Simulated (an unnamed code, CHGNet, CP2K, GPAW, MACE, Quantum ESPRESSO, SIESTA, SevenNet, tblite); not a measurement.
## BPO4 (I-4) (96 atoms) in GPAW

Aim: run BPO4 (I-4) (96 atoms) in GPAW and see how near its forces come to a plane-wave reference.

Main program and level: GPAW 26.7.0; the method is named at each step.

The database entry behind the starting cell is an old determination (1934), so it need not match the best structure at ambient conditions.

**1. Set-up**

The cell holds 96 atoms: 16 B, 16 P and 64 O. Cell: a = 8.664 Å, b = 8.664 Å, c = 13.280 Å, α = 90.0°, β = 90.0°, γ = 90.0°. It derives from BPO4 (I-4), repeated 2×2×2. BPO4, space group I-4, structure from the Crystallography Open Database, 2 x 2 x 2 conventional cells; every coordinate displaced by a Gaussian of 0.01 Å. Then every atom was moved at random, 0.02 Å r.m.s. a Cartesian component.

The yardstick, on the same geometry:

* method: Kohn-Sham DFT, PBE, PAW, plane waves (unnamed code); cutoff 420 eV, Γ point, fermi-dirac smearing of 0.05 eV; PAW set soft_2
* r.m.s. force component: 1.301 eV/Å
* longest force: 7.245 eV/Å
* pressure: 9.315 GPa
* gap (highest filled to lowest empty level): 7.163 eV
* SCF cycles: 8
* time: 6.8 s on 8 threads of Arm Neoverse V2, shared host
* CPU time: 48 s

**2. PBE, LCAO dzp, h 0.18 Å**

Method: Kohn-Sham DFT, PBE, PAW, atomic orbitals (dzp).

Input file run.py:

```python
import numpy as np
from ase.io import read
from gpaw import GPAW, FermiDirac
from ase.parallel import parprint as print

atoms = read("structure.xyz")
atoms.calc = GPAW(
    mode="lcao",
    basis="dzp",
    h=0.18,
    xc="PBE",
    kpts={"size": (1, 1, 1), "gamma": True},
    occupations=FermiDirac(0.05),
    maxiter=200,
    symmetry={"point_group": False},
    txt="gpaw.txt",
)
energy = atoms.get_potential_energy(force_consistent=True)
forces = atoms.get_forces()
print(f"energy {energy:.6f} eV")
print("forces (eV/A)")
for i, (a, f) in enumerate(zip(atoms, forces)):
    print(f"{i:4d} {a.symbol:2s} {f[0]:10.5f} {f[1]:10.5f} {f[2]:10.5f}")
print(f"Fermi level {atoms.calc.get_fermi_level():.4f} eV")
for k in range(len(atoms.calc.get_ibz_k_points())):
    for s in range(atoms.calc.get_number_of_spins()):
        e = atoms.calc.get_eigenvalues(kpt=k, spin=s)
        n = np.searchsorted(e, atoms.calc.get_fermi_level())
        print(f"k {k} spin {s} levels about the Fermi level:", np.round(e[max(n - 6, 0):n], 4).tolist(), "|", np.round(e[n:n + 6], 4).tolist())
```

Input file structure.xyz:

```xyz
96
Lattice="8.66400 0.00000 0.00000 0.00000 8.66400 0.00000 0.00000 0.00000 13.28000" Properties=species:S:1:pos:R:3 pbc="T T T"
B 0.01923 2.16141 1.67262
B 2.16635 8.63012 4.94547
P 8.65291 0.00182 13.25902
P 2.20854 2.15985 3.34696
O 0.55311 1.09860 0.86214
O 3.72708 3.22145 0.88073
O 1.10076 3.72283 5.74320
O 3.23973 0.58855 5.81930
O 2.79648 3.26217 4.19688
O 1.58439 1.00156 4.15983
O 3.30211 1.58413 2.48774
O 1.04462 2.81597 2.40434
B 0.00295 2.12840 8.28353
B 2.17657 0.01265 11.60194
P 8.65603 8.65326 6.63163
P 2.21201 2.20040 9.94752
O 0.57720 1.10509 7.46509
O 3.71088 3.18073 7.52724
O 1.13031 3.75541 12.37019
O 3.20837 0.62147 12.42649
O 2.80142 3.31103 10.77353
O 1.55337 1.03829 10.81696
O 3.31511 1.57052 9.11340
O 0.99731 2.74822 9.08259
B 8.65664 6.48717 1.68364
B 2.18619 4.32368 4.98093
P 8.64078 4.34846 13.27296
P 2.16834 6.49670 3.30486
O 0.57390 5.44220 0.85975
O 3.74909 7.56220 0.83186
O 1.08681 8.08689 5.81385
O 3.18125 4.93034 5.73683
O 2.76130 7.66946 4.19728
O 1.59452 5.41422 4.20617
O 3.29397 5.94203 2.48017
O 1.02339 7.11973 2.45189
B 0.00477 6.51619 8.29469
B 2.18610 4.36518 11.63076
P 0.00858 4.32845 6.63827
P 2.15205 6.47565 9.94778
O 0.60865 5.47218 7.49430
O 3.73141 7.55717 7.52259
O 1.08941 8.07935 12.40432
O 3.21764 4.91058 12.37908
O 2.76884 7.60491 10.83914
O 1.52980 5.34370 10.83143
O 3.28470 5.86778 9.12150
O 1.03448 7.09486 9.10742
B 4.34950 2.17657 1.67036
B 6.47911 8.66010 4.98279
P 4.34863 8.65490 13.27137
P 6.45988 2.19208 3.36210
O 4.94342 1.09478 0.88604
O 8.06731 3.23618 0.89401
O 5.45312 3.73210 5.78012
O 7.54790 0.61142 5.76644
[... 36 atom lines left out ...]
O 7.07771 7.64815 10.85042
O 5.87281 5.40270 10.84192
O 7.64962 5.89282 9.10317
O 5.36007 7.11505 9.08193
```

The run is started by

```sh
$ OMP_NUM_THREADS=1 mpirun -np 2 gpaw python run.py > output.txt
```

The log of the run:

```text
energy -677.362570 eV
forces (eV/A)
   0 B    -0.82908    0.22525   -0.26795
   1 B    -1.12277    1.43728    2.14295
   2 P    -1.62132   -0.52936    0.57564
   3 P    -3.70366    0.19956   -1.90878
   4 O     1.83770    1.07510    0.46524
   5 O    -0.72534   -0.30012   -0.03816
   6 O     1.10175   -1.01205   -0.39029
   7 O    -5.76859    3.09302   -3.97207
   8 O     1.22923    1.47420    0.76207
   9 O    -1.28386    0.88290   -0.25547
  10 O     1.11603   -1.80046   -0.90228
  11 O     2.53530   -0.01978    2.43804
  12 B     0.10706    0.56003    0.01677
  13 B    -0.32241   -0.00018    0.26234
  14 P    -1.97615    1.26873    0.07693
  15 P    -3.45467   -1.54770   -0.14688
  16 O     1.67421    1.19902    0.91359
  17 O    -0.83968    1.96776   -1.81131
  18 O    -1.18513   -1.37126    1.62280
  19 O     0.06266    0.77612    0.02409
  20 O     1.23341    1.36627    0.76394
  21 O    -0.24798    1.03211   -0.89180
  22 O     0.07897   -1.90736   -0.09610
  23 O     2.35237    0.92626    1.43785
[...]
88 O     0.41940   -0.23995   -0.45295
  89 O    -2.13054   -0.99626    0.82969
  90 O     0.69897   -1.72695   -0.37807
  91 O    -1.68815    2.01834   -0.91113
  92 O     2.11260   -2.51837   -2.30403
  93 O    -0.60550    0.11227   -0.48422
  94 O    -0.17447   -1.04667    0.30130
  95 O     1.59990    0.71055    1.31052
Fermi level 4.7737 eV
k 0 spin 0 levels about the Fermi level: [2.0792, 2.1013, 2.1354, 2.1492, 2.1921, 2.2526] | [9.7651, 10.3888, 10.4758, 10.5428, 10.5612, 10.6207]
```

gpaw.txt:

```text
Input parameters:
  mode=LCAO(),
  basis={'default': 'dzp'},
  h=0.18,
  kpts=MonkhorstPack(size=(1, 1, 1), gamma=True),
  maxiter=200,
  occupations=Occupations(name='fermi-dirac', width=0.05, fixmagmom=False),
  symmetry=Symmetry(point_group=False),
  xc=XC(name='PBE')
Unit cell  # Å
| periodic |        x |        y |         z |   lengths |    angles |
|----------|----------|----------|-----------|-----------|-----------|
|      yes | 8.664000 | 0.000000 |  0.000000 |  8.664000 | 90.000000 |
|      yes | 0.000000 | 8.664000 |  0.000000 |  8.664000 | 90.000000 |
|      yes | 0.000000 | 0.000000 | 13.280000 | 13.280000 | 90.000000 |
Number of symmetries: 1
Symmetry operations  # r_c * U_cc + t_c -> r_c
|   | kind |            matrix            |
|---|------|------------------------------|
| 0 |  E   |  1, 0, 0,  0, 1, 0,  0, 0, 1 |
BZ-sampling:
  Number of BZ points: 1
  Number of IBZ points: 1
  Monkhorst-Pack size: [1, 1, 1]
  Monkhorst-Pack shift: [0, 0, 0]
[... lines left out ...]
        l=1, rc=5.3906 Bohr: 2p-sz confined orbital
        l=0, rc=2.2969 Bohr: 2s-dz split-valence wave
        l=1, rc=2.8906 Bohr: 2p-dz split-valence wave
        l=2, rc=5.3906 Bohr: d-type Gaussian polarization
      Number of RI-basis functions 0
Reference energy: -290172.998888  # eV
eigensolver:
density mixing:
  MSR1-Mixer
occupation numbers:
  Fermi-Dirac:
    width: 0.0500  # eV
FastPoissonSolver using
    Stencil: 6*3+1=19 point O(h^6) finite-difference Laplacian
xc functional:
  name: PBE with 2 nearest neighbor stencil
interpolation: tri-quintic # 5. degree polynomial
convergence criteria:
- Maximum [total energy] change in last 3 cyles: 0.0005 eV / valence electron
- Maximum integral of absolute [dens]ity change: 0.0001 electrons / valence electron
- Maximum integral of absolute [eigenst]ate change: 4e-08 eV^2 / valence electron
maximum number of iterations: 200
SCF iterations
|iter     |      energy | eigst |  dens |
|---------|-------------|-------|-------|
|iter:   1| -725.787130 |      c|       |
|iter:   2| -713.702092 |      c| -0.85 |
|iter:   3| -676.667926 |      c| -0.90 |
|iter:   4| -677.178766 |      c| -1.56 |
|iter:   5| -677.366124 |      c| -1.87 |
|iter:   6| -677.363112c|      c| -2.95 |
|iter:   7| -677.362593c|      c| -3.38 |
|iter:   8| -677.362571c|      c| -3.91 |
|iter:   9| -677.362570c|      c| -4.44c|
Converged in 9 steps
Energy contributions relative to reference atoms: (reference = -290172.998888)
Energy contributions:
  Kinetic:         786.899810
  Coulomb:        -660.043023
  Zero:             10.357674
  External:          0.000000
  Xc:             -814.577030
  Entropy:          -0.000000
  Spinorbit:         0.000000
  ----------------------------
  Free energy:    -677.362570
  Extrapolated:   -677.362570
dipole moment: (18.765933, 27.613157, 69.700884)  # |e|*Ang
Fermi level: 4.774
Eigenvalues  # (at kpt = [0.000, 0.000, 0.000])
| band index |      eig [eV] | occ [0-2] |
|------------|---------------|-----------|
|          0 |       -19.681 |     2.000 |
|        ... |               |           |
|        248 |         2.014 |     2.000 |
|        249 |         2.026 |     2.000 |
[...]
|        263 |        10.756 |     0.000 |
|        ... |               |           |
|        311 |        12.856 |     0.000 |
Gap: 7.513 eV
Transition (v -> c):
  (s=0, k=0, n=255, [0.00, 0.00, 0.00]) -> (s=0, k=0, n=256, [0.00, 0.00, 0.00])
No difference between direct/indirect transitions
```

Banners, paths, timers and routine set-up lines are dropped from the logs unmarked, and long logs keep their key lines alone; longer cuts are marked.

Compared with the plane-wave run:

| Quantity | Value |
| --- | --- |
| r.m.s. force component | 1.417 eV/Å |
| r.m.s. difference of force components | 538.5 meV/Å |
| longest difference of force vectors | 1751 meV/Å |
| force difference over r.m.s. force | 41.41 % |
| slope of forces against the reference's | 1.008 |
| correlation of force components | 0.925 |
| gap (highest filled to lowest empty level) | 7.513 eV |
| gap difference | 0.3498 eV |

This run lies far from the reference in forces at the same functional.

Length of the force difference by element (eV/Å):

```
element  atoms   mean  most
      B     16  0.095  0.24
      O     64    1.1   1.8
      P     16   0.25  0.58
```

Levels nearest the highest filled one (eV from it): -0.17, -0.15, -0.12, -0.10, -0.06, 0.00, 7.51, 8.14, 8.22, 8.29, 8.31, 8.37.

Local excerpt of 9 atoms (numbers count through the whole input) about O59, picked at random; x, y, z are measured from there.

```
atom      x      y      z  distance (Å)  bonds     Fx     Fy  Fz (eV/Å)
 O59   0.00   0.00   0.00          0.00      2  -1.26  -0.53       1.32
  B1   1.07   0.58  -0.78          1.44      4  -0.83   0.23      -0.27
 P52  -1.16   0.61   0.91          1.59      4   2.04  -2.33      -1.50
  O5   1.60  -0.48  -1.59          2.31      2   1.84   1.08       0.47
 O54   0.45   1.65  -1.56          2.32      2  -1.30  -0.16      -0.74
 O12   2.09   1.23  -0.05          2.43      2   2.54  -0.02       2.44
 O58  -1.71  -0.60   1.72          2.50      2  -1.84   2.20      -1.30
 O57  -0.51   1.72   1.74          2.50      2   0.88  -0.03      -0.22
 O60  -2.28   1.17   0.02          2.56      2   0.95   2.00       1.03
```

Atoms are counted from 1 here, from 0 in the log.

Forces lie 41 % from the reference's.

The difference per atom is largest on O (1.1 eV/Å on average, against 0.25 on P).

**3. PBE, LCAO sz(dzp), h 0.18 Å**

Method: Kohn-Sham DFT, PBE, PAW, atomic orbitals (sz(dzp)).

run.py, as its differences from that of step 2:

```diff
@@ -3,3 +3,2 @@
 from gpaw import GPAW, FermiDirac
-from ase.parallel import parprint as print
 
@@ -8,3 +7,3 @@
     mode="lcao",
-    basis="dzp",
+    basis="sz(dzp)",
     h=0.18,
```

structure.xyz is that of step 2.

The run is started by

```sh
$ OMP_NUM_THREADS=1 python run.py > output.txt
```

The log of the run:

```text
energy -442.878217 eV
forces (eV/A)
   0 B    -0.96221    0.00142   -0.57419
   1 B    -1.39357    1.96141    3.38028
   2 P    -2.06982   -0.94176    0.76047
   3 P    -4.97022    0.33925   -2.09180
   4 O     3.81375    3.67420    2.63471
   5 O    -3.20797   -2.81606    1.95545
   6 O     3.57513   -3.20164   -2.56530
   7 O    -9.72535    5.31442   -7.05987
   8 O     3.52445    4.32484    3.03502
   9 O    -3.53085   -1.53088    1.42595
  10 O     4.03139   -3.93780   -3.19294
  11 O     1.08082    2.37370    1.03740
[...]
91 O    -4.41723    4.16378   -3.18494
  92 O     4.21523   -0.81022   -0.89543
  93 O    -3.06505   -2.09848    1.49344
  94 O     2.53848   -3.39233   -1.76363
  95 O    -0.43908    2.96576   -0.20467
Fermi level 5.3727 eV
k 0 spin 0 levels about the Fermi level: [3.1209, 3.1573, 3.1745, 3.1964, 3.2683, 3.3081] | [9.6391, 10.2379, 10.262, 10.3643, 10.3993, 10.498]
```

gpaw.txt:

```text
Input parameters:
  mode=LCAO(),
  basis={'default': 'sz(dzp)'},
  h=0.18,
  kpts=MonkhorstPack(size=(1, 1, 1), gamma=True),
  maxiter=200,
  occupations=Occupations(name='fermi-dirac', width=0.05, fixmagmom=False),
  symmetry=Symmetry(point_group=False),
  xc=XC(name='PBE')
[... lines left out ...]
  Fermi-Dirac:
[... lines left out ...]
convergence criteria:
- Maximum [total energy] change in last 3 cyles: 0.0005 eV / valence electron
[... lines left out ...]
Converged in 9 steps
[... lines left out ...]
  Free energy:    -442.878217
[... lines left out ...]
Fermi level: 5.373
[... lines left out ...]
|          0 |       -20.406 |     2.000 |
|        ... |               |           |
|        248 |         3.063 |     2.000 |
|        249 |         3.113 |     2.000 |
[...]
|        263 |        10.673 |     0.000 |
|        ... |               |           |
|        311 |        14.031 |     0.000 |
Gap: 6.331 eV
Transition (v -> c):
  (s=0, k=0, n=255, [0.00, 0.00, 0.00]) -> (s=0, k=0, n=256, [0.00, 0.00, 0.00])
No difference between direct/indirect transitions
```

Against the reference:

```yaml
r_m_s_force_component: 2.652 eV/Å
r_m_s_difference_of_force_components: 2359 meV/Å
longest_difference_of_force_vectors: 7228 meV/Å
force_difference_over_r_m_s_force: 181.4 %
slope_of_forces_against_the_reference_s: 0.9349
correlation_of_force_components: 0.4584
spacing_of_highest_filled_and_lowest_empty_level: 6.331 eV
gap_difference: -0.8317 eV
```

This is a coarse setting, run to see what it loses.

Against the first run (41 %), the force difference from the reference is 181 %, with 384 basis functions against 1248: the smaller basis costs accuracy.

The difference per atom is largest on O (4.9 eV/Å on average, against 0.84 on P).

**4. The ladder**

Differences are against the plane-wave reference, forces as r.m.s. over components; share is that over the reference's r.m.s. force, slope the least-squares factor from reference forces to these. Total energies of different programs have different zeros and aren't compared.

```
                                      run  Δ force, r.m.s. (meV/Å)  share (%)  slope  Δ gap (eV)  cores  CPU time  memory (GiB)
                                reference                        -          -      -           -      8      48 s           1.3
             GPAW PBE, LCAO dzp, h 0.18 Å                      538       41.4  1.008       0.350      2         -             -
GPAW PBE, LCAO sz(dzp), h 0.18 Å (coarse)                     2359        181  0.935      -0.832      1         -             -
```

Rows marked coarse were listed beforehand as settings not expected to be converged; some can still land near the reference.

CPU time is summed over cores on a shared host, where runs went side by side, so it is rough.

A second geometry, displaced anew (every atom was moved at random, 0.08 Å r.m.s. a Cartesian component), gives an energy difference that all programs can be tested on. The reference puts it at 372.7 meV/atom.

```
                             run  energy less the first geometry's (meV/atom)  error (meV/atom)  force share at the second geometry (%)
    GPAW PBE, LCAO dzp, h 0.18 Å                                        394.6              21.9                                    12.9
GPAW PBE, LCAO sz(dzp), h 0.18 Å                                        453.2              80.6                                    50.7
```

**5. Results**

* nearest in forces: GPAW PBE, LCAO dzp, h 0.18 Å, 41 %

What this shows: The PBE run in local orbitals, coarse settings apart, differs by 41 % (GPAW PBE, LCAO dzp, h 0.18 Å); basis, grid and potentials can all enter, and differences of this size make the forces unusable. Runs with settings chosen to be coarse differ by 181 % (GPAW PBE, LCAO sz(dzp), h 0.18 Å), their programs' other errors included. At the same functional, gaps differ from the reference's 7.16 eV by between -0.83 and +0.35 eV. These are spacings on the run's k-points, which needn't hold the band edges. The energy difference between the two geometries, 373 meV/atom in the reference, is met best by GPAW PBE, LCAO dzp, h 0.18 Å (+21.9) and worst by GPAW PBE, LCAO sz(dzp), h 0.18 Å (coarse) (+80.6). The published positions, changed by the recipe (random displacements or longer bonds to H), lie far from the minimum at this level of theory. The reference's pressure of 9.3 GPa belongs to a cell and atoms that aren't relaxed at this level. The electronic-structure runs sample only Γ, in a cell whose shortest periodic width is 9 Å.

[Also dropped from logs without a mark: logging warnings of Python, and SIESTA's first energy breakdown and zero terms.]

[Logs are printed without paths, hosts, clocks, repeated set-up lines and the standing remarks that a program may print on its own settings, such as how far it seeks lower states.]

[Hosts, paths, dates, database ids (printed as entryN), source tags and the programs' standing remarks are cut or masked in the printed files.]

[This study's Quantum ESPRESSO runs used version 7.5.]
